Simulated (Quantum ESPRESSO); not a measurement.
# H (I4/mmm): potentials for phonons, part 2 of 3

Wanted: the same phonon run on H (I4/mmm) at several levels.

Quantum ESPRESSO 7.5; DFT LDA, scalar-relativistic, plane waves, PseudoDojo norm-conserving pseudopotentials.

So far. Step 2 (A probe with smearing): A gap of 8.3 eV opens on this mesh, so the crystal is taken as an insulator; the start stands at 0.83 GPa. Step 4 (Ground state): The cell stands at -0.027 GPa, close enough for phonons.

**5. Linear response at Γ**

At q = 0 one unit cell holds all displacements; symmetry groups them into irreducible representations that are solved one by one. The response to a field gives ε∞ and the Born charges, which polar modes need.

File ph.in:

```
phonons
&inputph
   prefix = 'x'
   outdir = './tmp'
   fildyn = 'g.dyn'
   tr2_ph = 1.0d-18
   epsil = .true.
/
0.000000000000 0.000000000000 0.000000000000
```

Started as:

```console
> OMP_NUM_THREADS=1 mpirun -n 4 ph.x -nk 4 -in ph.in > ph.out
```

The log of the run:

```text
[banners, grids, parts of the stress and lines that vanish by symmetry left out]
[banner, memory and clock lines left out]
Program PHONON v.7.5

     ./tmp/x.save/

     IMPORTANT: XC functional enforced from input :
     Exchange-correlation= PW
                           (   1   4   0   0   0   0   0)
     Any further DFT definition will be discarded
     Please, verify this is what you really want

     G-vector sticks info

     Reading collected, re-writing distributed wavefunctions in ./tmp/

     Number and degeneracy of irreps per q-point
       N         xq(1)         xq(2)         xq(3)   N irreps
       1   0.000000000   0.000000000   0.000000000       4
        1   2   1   2

     Calculation of q =    0.0000000   0.0000000   0.0000000

     phonons

     bravais-lattice index     =            0
     lattice parameter (alat)  =       5.2329  a.u.
     unit-cell volume          =     102.8692 (a.u.)^3
     number of atoms/cell      =            2
     number of atomic types    =            1
     kinetic-energy cut-off    =      74.0000  Ry
     charge density cut-off    =     296.0000  Ry
     convergence threshold     =      1.0E-18
     beta                      =       0.7000
     number of iterations used =            4
     Exchange-correlation= PW
                           (   1   4   0   0   0   0   0)

     celldm(1)=    5.23291  celldm(2)=    0.00000  celldm(3)=    0.00000
     celldm(4)=    0.00000  celldm(5)=    0.00000  celldm(6)=    0.00000

     crystal axes: (cart. coord. in units of alat)
               a(1) = ( -0.5079  0.5079  0.6958 )
               a(2) = (  0.5079 -0.5079  0.6958 )
               a(3) = (  0.5079  0.5079 -0.6958 )

     reciprocal axes: (cart. coord. in units 2 pi/alat)
               b(1) = ( -0.0000  0.9845  0.7186 )
               b(2) = (  0.9845 -0.0000  0.7186 )
               b(3) = (  0.9845  0.9845  0.0000 )

     Atoms inside the unit cell:

     Cartesian axes

     site n.  atom      mass           positions (alat units)
        1  H       1.0080   tau(    1) = (    0.00000    0.00000    1.25253  )
        2  H       1.0080   tau(    2) = (    0.00000    0.00000    0.13904  )

     Computing dynamical matrix for
                    q = (   0.0000000   0.0000000   0.0000000 )

     17 Sym.Ops. (with q -> -q+G )

     G cutoff =  205.3142  (   8871 G-vectors)     FFT grid: ( 30, 30, 30)
     number of k points=   163

     PseudoPot. # 1 for H  read from file:
     ./pseudo/H.upf
     Pseudo is Norm-conserving, Zval =  1.0
     Using radial grid of 1180 points,  3 beta functions with:
                l(1) =   0
                l(2) =   0
                l(3) =   1

     Mode symmetry, D_4h(4/mmm) point group:

     Electric field:
     Dielectric constant
     Born effective charges as d Force / d E

     Atomic displacements:
     There are    4 irreducible representations

     Representation     1      1 modes -  To be done

     Representation     2      2 modes -  To be done

     Representation     3      1 modes -  To be done

     Representation     4      2 modes -  To be done

     Alpha used in Ewald sum =   2.8000

     Electric Fields Calculation

      iter #   1   av.it.:   4.9
      thresh= 1.000E-02 alpha_mix =  0.700 |ddv_scf|^2 =  3.292E-08

      iter #   2   av.it.:   7.8
      thresh= 1.815E-05 alpha_mix =  0.700 |ddv_scf|^2 =  4.400E-10

      iter #   3   av.it.:   7.5
      thresh= 2.098E-06 alpha_mix =  0.700 |ddv_scf|^2 =  3.666E-11

      iter #   4   av.it.:   7.4
      thresh= 6.054E-07 alpha_mix =  0.700 |ddv_scf|^2 =  1.761E-13

      iter #   5   av.it.:   7.8
      thresh= 4.197E-08 alpha_mix =  0.700 |ddv_scf|^2 =  9.655E-18

      iter #   6   av.it.:   7.1
      thresh= 3.107E-10 alpha_mix =  0.700 |ddv_scf|^2 =  8.813E-19

     End of electric fields calculation

          Dielectric constant in cartesian axis

          (       1.878120962       0.000000000      -0.000000000 )
          (       0.000000000       1.878120962       0.000000000 )
          (      -0.000000000       0.000000000       2.288766115 )

          Effective charges (d Force / dE) in cartesian axis without acoustic sum rule applied (asr)

           atom    1  H     Mean Z*:        0.00002
      Ex  (        0.00002        0.00000       -0.00000 )
      Ey  (        0.00000        0.00002       -0.00000 )
      Ez  (        0.00000        0.00000        0.00001 )
           atom    2  H     Mean Z*:        0.00002
      Ex  (        0.00002        0.00000       -0.00000 )
      Ey  (        0.00000        0.00002       -0.00000 )
      Ez  (       -0.00000       -0.00000        0.00001 )

          Effective charges Sum: Mean:        0.00003
              0.00003        0.00000       -0.00000
              0.00000        0.00003       -0.00000
             -0.00000       -0.00000        0.00003

          Effective charges (d Force / dE) in cartesian axis with asr applied:
           atom    1  H     Mean Z*:        0.00000
      E*x (        0.00000        0.00000        0.00000 )
      E*y (       -0.00000        0.00000        0.00000 )
      E*z (        0.00000        0.00000        0.00000 )
           atom    2  H     Mean Z*:       -0.00000
      E*x (       -0.00000       -0.00000       -0.00000 )
      E*y (        0.00000       -0.00000       -0.00000 )
      E*z (       -0.00000       -0.00000       -0.00000 )

     Representation #   1 mode #   1

     Self-consistent Calculation

      iter #   1   av.it.:   4.9
      thresh= 1.000E-02 alpha_mix =  0.700 |ddv_scf|^2 =  3.441E-07

      iter #   2   av.it.:   7.2
      thresh= 5.866E-05 alpha_mix =  0.700 |ddv_scf|^2 =  3.445E-09

      iter #   3   av.it.:   7.3
      thresh= 5.869E-06 alpha_mix =  0.700 |ddv_scf|^2 =  7.948E-11

      iter #   4   av.it.:   6.3
      thresh= 8.915E-07 alpha_mix =  0.700 |ddv_scf|^2 =  4.479E-14

      iter #   5   av.it.:   7.2
      thresh= 2.116E-08 alpha_mix =  0.700 |ddv_scf|^2 =  5.346E-16

      iter #   6   av.it.:   7.0
      thresh= 2.312E-09 alpha_mix =  0.700 |ddv_scf|^2 =  1.191E-19

     End of self-consistent calculation

     Convergence has been achieved

     Representation #   2 modes #   2   3

     Self-consistent Calculation

      iter #   1   av.it.:   3.3
      thresh= 1.000E-02 alpha_mix =  0.700 |ddv_scf|^2 =  5.581E-10

      iter #   2   av.it.:   6.9
      thresh= 2.362E-06 alpha_mix =  0.700 |ddv_scf|^2 =  5.515E-11

[...]
End of self-consistent calculation

     Convergence has been achieved

     Representation #   3 mode #   4

     Self-consistent Calculation

[...]
iter #   6   av.it.:   6.6
      thresh= 3.877E-10 alpha_mix =  0.700 |ddv_scf|^2 =  1.174E-20

     End of self-consistent calculation

     Convergence has been achieved

     Representation #   4 modes #   5   6

     Self-consistent Calculation

      iter #   1   av.it.:   4.1
      thresh= 1.000E-02 alpha_mix =  0.700 |ddv_scf|^2 =  1.979E-08

      iter #   2   av.it.:   7.1
      thresh= 1.407E-05 alpha_mix =  0.700 |ddv_scf|^2 =  9.508E-10

      iter #   3   av.it.:   7.5
      thresh= 3.083E-06 alpha_mix =  0.700 |ddv_scf|^2 =  8.112E-13

      iter #   4   av.it.:   6.5
      thresh= 9.007E-08 alpha_mix =  0.700 |ddv_scf|^2 =  6.206E-16

      iter #   5   av.it.:   6.4
      thresh= 2.491E-09 alpha_mix =  0.700 |ddv_scf|^2 =  2.751E-17

      iter #   6   av.it.:   6.5
      thresh= 5.245E-10 alpha_mix =  0.700 |ddv_scf|^2 =  2.183E-21

     End of self-consistent calculation

     Convergence has been achieved

     Number of q in the star =    1
     List of q in the star:
          1   0.000000000   0.000000000   0.000000000

          Dielectric constant in cartesian axis

          (       1.878120962       0.000000000      -0.000000000 )
          (       0.000000000       1.878120962       0.000000000 )
          (      -0.000000000       0.000000000       2.288766115 )

          Effective charges (d Force / dE) in cartesian axis without acoustic sum rule applied (asr)

           atom    1  H     Mean Z*:        0.00002
      Ex  (        0.00002        0.00000       -0.00000 )
      Ey  (        0.00000        0.00002       -0.00000 )
      Ez  (        0.00000        0.00000        0.00001 )
           atom    2  H     Mean Z*:        0.00002
      Ex  (        0.00002        0.00000       -0.00000 )
      Ey  (        0.00000        0.00002       -0.00000 )
      Ez  (       -0.00000       -0.00000        0.00001 )

          Effective charges Sum: Mean:        0.00003
              0.00003        0.00000       -0.00000
              0.00000        0.00003       -0.00000
             -0.00000       -0.00000        0.00003

          Effective charges (d Force / dE) in cartesian axis with asr applied:
           atom    1  H     Mean Z*:        0.00000
      E*x (        0.00000        0.00000        0.00000 )
      E*y (       -0.00000        0.00000        0.00000 )
      E*z (        0.00000        0.00000        0.00000 )
           atom    2  H     Mean Z*:       -0.00000
      E*x (       -0.00000       -0.00000       -0.00000 )
      E*y (        0.00000       -0.00000       -0.00000 )
      E*z (       -0.00000       -0.00000       -0.00000 )

     Diagonalizing the dynamical matrix

     q = (    0.000000000   0.000000000   0.000000000 )

 **************************************************************************
     freq (    1) =      -0.019886 [THz] =      -0.663315 [cm-1]
     freq (    2) =      -0.019886 [THz] =      -0.663315 [cm-1]
     freq (    3) =       0.020525 [THz] =       0.684649 [cm-1]
     freq (    4) =       6.438453 [THz] =     214.763665 [cm-1]
     freq (    5) =       6.438453 [THz] =     214.763665 [cm-1]
     freq (    6) =     122.075797 [THz] =    4072.010277 [cm-1]
 **************************************************************************

     Mode symmetry, D_4h(4/mmm) point group:

     freq (   1-   2) =         -0.7  [cm-1]   --> E_u  X_5' M_5'  I
     freq (   3-   3) =          0.7  [cm-1]   --> A_2u X_4' M_4'  I
     freq (   4-   5) =        214.8  [cm-1]   --> E_g  X_5  M_5   R
     freq (   6-   6) =       4072.0  [cm-1]   --> A_1g X_1  M_1   R
```

It took 21 s on 4 MPI ranks of Arm Neoverse N1, shared host.

This step gave:

```yaml
miss_of_the_charge_sum_rule: 4.00e-5 e
largest_acoustic_frequency_at_the_zone_centre_before_the_sum_rule: 0.68 cm⁻¹
highest_optical_zone_centre_mode_no_lo_to_term: 4072 cm⁻¹
lowest_optical_zone_centre_mode: 214.8 cm⁻¹
mean_high_frequency_dielectric_constant: 2.015
```

The Born charge (rows field, columns displacement), before the sum rule vanishes on all sites.

High-frequency dielectric tensor:

```
1.88 0.00 0.00
0.00 1.88 0.00
0.00 0.00 2.29
```

The acoustic modes at Γ come out as far as 0.7 cm⁻¹ from zero, where they should vanish, a small numerical error; the Born charges miss their sum rule by 4.0e-5 e, which is good.

**6. Modes with the sum rule**

A rigid shift of the crystal must cost nothing, but grids and finite bases break this; the acoustic sum rule is imposed before the matrix is diagonalised again.

File dynmat.in:

```
&input
   fildyn = 'g.dyn'
   asr = 'crystal'
   fileig = 'dynmat.eig'
   lperm = .true.
/
```

Started as:

```console
> dynmat.x -in dynmat.in > dynmat.out
```

The log of the run:

```text
[banner, memory and clock lines left out]
Program DYNMAT v.7.5

     Reading Dynamical Matrix from file g.dyn
     ...Force constants read
     ...epsilon and Z* read
     Acoustic Sum Rule: || Z*(ASR) - Z*(orig)|| =    3.882839E-05
     Acoustic Sum Rule: ||dyn(ASR) - dyn(orig)||=    5.830952E-08
     A direction for q was not specified:TO-LO splitting will be absent

     Polarizability (A^3 units)
     multiply by 0.747198 for Clausius-Mossotti correction
         1.065205    0.000000   -0.000000
         0.000000    1.065205    0.000000
        -0.000000    0.000000    1.563339

     IR activities are in (D/A)^2/amu units

# mode   [cm-1]    [THz]      IR
    1     -0.00   -0.0000    0.0000
    2      0.00    0.0000    0.0000
    3      0.00    0.0000    0.0000
    4    214.76    6.4385    0.0000
    5    214.76    6.4385    0.0000
    6   4072.01  122.0758    0.0000

Electronic dielectric permittivity tensor (relative, adimensional)
         1.878121    0.000000   -0.000000
         0.000000    1.878121    0.000000
        -0.000000    0.000000    2.288766

 ... with zone-center polar mode contributions
         1.878121    0.000000    0.000000
         0.000000    1.878121    0.000000
         0.000000    0.000000    2.288766
```

Run time: 0.48 s. Hardware: 1 thread.

Unit eigenvectors of the mass-weighted matrix after the sum rule; no LO-TO term. Modes at Γ:

| mode | frequency (cm⁻¹) | symmetry |
| --- | --- | --- |
| 1 | 0.0 | acoustic |
| 2 | 0.0 | acoustic |
| 3 | 0.0 | acoustic |
| 4 | 214.8 | Eg |
| 5 | 214.8 | Eg |
| 6 | 4072.0 | A1g |

Displacements in mode 4 (214.8 cm⁻¹), the largest set to 1:
```
H1   1.00  0.00  0.00
H2  -1.00  0.00  0.00
```

Displacements in mode 6 (4072.0 cm⁻¹), the largest set to 1:
```
H1   0.00  0.00  1.00
H2   0.00  0.00 -1.00
```

The rule moves no optical mode by more than 0.1 cm⁻¹.

**7. Relaxation, LDA, JTH PAW**

Each level has its own equilibrium cell, and frequencies belong to that cell.

The potential files change with the level, under the same file names as before.

This step: DFT LDA, scalar-relativistic, plane waves, JTH PAW pseudopotentials (Quantum ESPRESSO 7.5).

File relax.in:

```
&control
   calculation = 'vc-relax'
   prefix = 'x'
   outdir = './tmp'
   pseudo_dir = './pseudo'
   tprnfor = .true.
   tstress = .true.
   forc_conv_thr = 2.0d-05
   etot_conv_thr = 1.0d-07
   nstep = 40
/
&system
   ibrav = 0
   nat = 2
   ntyp = 1
   ecutwfc = 48
   ecutrho = 240.0
   occupations = 'fixed'
   nbnd = 3
/
&electrons
   conv_thr = 1.0d-11
   mixing_beta = 0.7
   electron_maxstep = 100
/
&ions
/
&cell
   press_conv_thr = 0.2
/
ATOMIC_SPECIES
 H       1.0080  H.upf
CELL_PARAMETERS angstrom
    -1.406383221    1.406383221    1.926732985
     1.406383221   -1.406383221    1.926732985
     1.406383221    1.406383221   -1.926732985
ATOMIC_POSITIONS crystal
 H      0.900082183   0.900082183   0.000000000
 H      0.099917817   0.099917817   0.000000000
K_POINTS automatic
 12 12 12 0 0 0
```

Started as:

```console
> OMP_NUM_THREADS=1 mpirun -n 4 pw.x -nk 4 -in relax.in > relax.out
```

The log of the run:

```text
[banners, grids, parts of the stress and lines that vanish by symmetry left out]
[banner, memory and clock lines left out]
Program PWSCF v.7.5

[...]
kinetic-energy cutoff     =      48.0000  Ry
     charge density cutoff     =     240.0000  Ry
     scf convergence threshold =      1.0E-11
[...]
energy convergence thresh.=      1.0E-07
     force convergence thresh. =      2.0E-05
     press convergence thresh. =      2.0E-01
     Exchange-correlation= SLA PW NOGX NOGC
                           (   1   4   0   0   0   0   0)
[...]
16 Sym. Ops., with inversion, found
[...]
number of k points=   163
[...]
End of self-consistent calculation
[...]
highest occupied, lowest unoccupied level (ev):    -6.1002    1.0698
!    total energy              =      -2.28337025 Ry
[...]
convergence has been achieved in   6 iterations
[...]
kinetic-energy cutoff     =      48.0000  Ry
     charge density cutoff     =     240.0000  Ry
     scf convergence threshold =      1.0E-13
[...]
press convergence thresh. =      2.0E-01
     Exchange-correlation= SLA PW NOGX NOGC
                           (   1   4   0   0   0   0   0)
[...]
16 Sym. Ops., with inversion, found
[...]
number of k points=   163
[...]
End of self-consistent calculation
[...]
highest occupied, lowest unoccupied level (ev):    -6.0447    1.0899
!    total energy              =      -2.28336621 Ry
[...]
convergence has been achieved in   7 iterations
[...]
atom    1 type  1   force =    -0.00000000   -0.00000000   -0.00001756
     atom    2 type  1   force =     0.00000000    0.00000000    0.00001756
     Total force =     0.000025     Total SCF correction =     0.000000
[...]
total   stress  (Ry/bohr**3)                   (kbar)     P=       -0.03
[...]
XML data file, charge density, pseudopotentials, collected wavefunctions
```

Wall time 14 s (4 MPI ranks); 58 s of CPU time.

The steps of the relaxation:

| step | energy less that of the first step (eV) | largest force (eV/Å) | pressure (GPa) | volume (Å³) |
| --- | --- | --- | --- | --- |
| 1 | 0.0000 | 0.0368 | 0.03 | 15.24 |
| 2 | 0.0000 | 0.0201 | -0.12 | 15.25 |
| 3 | 0.0000 | 0.0002 | -0.07 | 15.24 |
| 4 | 0.0000 | 0.0034 | -0.06 | 15.23 |
| 5 | 0.0000 | 0.0056 | -0.04 | 15.22 |
| 6 | 0.0000 | 0.0071 | -0.03 | 15.21 |
| 7 | 0.0000 | 0.0076 | -0.02 | 15.18 |
| 8 | -0.0001 | 0.0071 | -0.01 | 15.15 |
| 9 | -0.0001 | 0.0045 | 0.00 | 15.10 |
| 10 | -0.0001 | 0.0014 | 0.01 | 15.07 |
| 11 | -0.0001 | 0.0015 | 0.00 | 15.07 |
| 12 | -0.0001 | 0.0002 | 0.00 | 15.07 |
| 13 | 0.0001 | 0.0005 | 0.00 | 15.07 |

| conventional cell, symmetrised | before | after | change |
| --- | --- | --- | --- |
| a (Å) | 2.813 | 2.799 | -0.5 % |
| b (Å) | 2.813 | 2.799 | -0.5 % |
| c (Å) | 3.853 | 3.847 | -0.2 % |
| volume (Å³/atom) | 7.62 | 7.54 | -1.1 % |

The relaxed structure:

```
H
1.0
    -1.39960    1.39960    1.92339
     1.39960   -1.39960    1.92339
     1.39960    1.39960   -1.92339
H
2
Direct
  0.89976 0.89976 0.00000
  0.10024 0.10024 0.00000
```

This step gave:

```yaml
volume_per_atom: 7.535 Å³
pressure: -0.003000 GPa
gap_on_the_k_mesh: 7.135 eV
```

The volume changes by -1.1 % from the cell with which this run began.

**8. Ground state, LDA, JTH PAW**

File scf.in:

```
&control
   calculation = 'scf'
   prefix = 'x'
   outdir = './tmp'
   pseudo_dir = './pseudo'
   tprnfor = .true.
   tstress = .true.
/
&system
   ibrav = 0
   nat = 2
   ntyp = 1
   ecutwfc = 40.0
   ecutrho = 200.0
   occupations = 'fixed'
   nbnd = 3
/
&electrons
   conv_thr = 1.0d-12
   mixing_beta = 0.7
   electron_maxstep = 100
/
ATOMIC_SPECIES
 H       1.0080  H.upf
CELL_PARAMETERS angstrom
    -1.399600471    1.399600471    1.923392279
     1.399600471   -1.399600471    1.923392279
     1.399600471    1.399600471   -1.923392279
ATOMIC_POSITIONS crystal
 H      0.899758190   0.899758190   0.000000000
 H      0.100241810   0.100241810   0.000000000
K_POINTS automatic
 12 12 12 0 0 0
```

Started as:

```console
> OMP_NUM_THREADS=1 mpirun -n 4 pw.x -nk 4 -in scf.in > scf.out
```

The log of the run:

```text
[banners, grids, parts of the stress and lines that vanish by symmetry left out]
[banner, memory and clock lines left out]
Program PWSCF v.7.5

[...]
kinetic-energy cutoff     =      40.0000  Ry
     charge density cutoff     =     200.0000  Ry
     scf convergence threshold =      1.0E-12
[...]
Exchange-correlation= SLA PW NOGX NOGC
                           (   1   4   0   0   0   0   0)
[...]
16 Sym. Ops., with inversion, found
[...]
number of k points=   163
[...]
End of self-consistent calculation
[...]
highest occupied, lowest unoccupied level (ev):    -6.0427    1.0902
!    total energy              =      -2.28292106 Ry
[...]
convergence has been achieved in   7 iterations
[...]
atom    1 type  1   force =    -0.00000000   -0.00000000   -0.00051647
     atom    2 type  1   force =     0.00000000    0.00000000    0.00051647
     Total force =     0.000730     Total SCF correction =     0.000000
[...]
total   stress  (Ry/bohr**3)                   (kbar)     P=       -2.84
[...]
XML data file, charge density, pseudopotentials, collected wavefunctions
```

The job ended after 2.4 s (4 MPI ranks; 9.1 s of CPU time).

Numbers from this step:

```
pressure          : -0.2843 GPa
gap on the k-mesh : 7.133 eV
```

[end of part 2 of 3]

[Host names and launcher messages were left out of these logs when they were recorded.]

[Logs are printed without paths, hosts, clocks, repeated set-up lines and the standing remarks that a program may print on its own settings, such as how far it seeks lower states.]

[Hosts, paths, dates, database ids (printed as entryN), source tags and the programs' standing remarks are cut or masked in the printed files.]
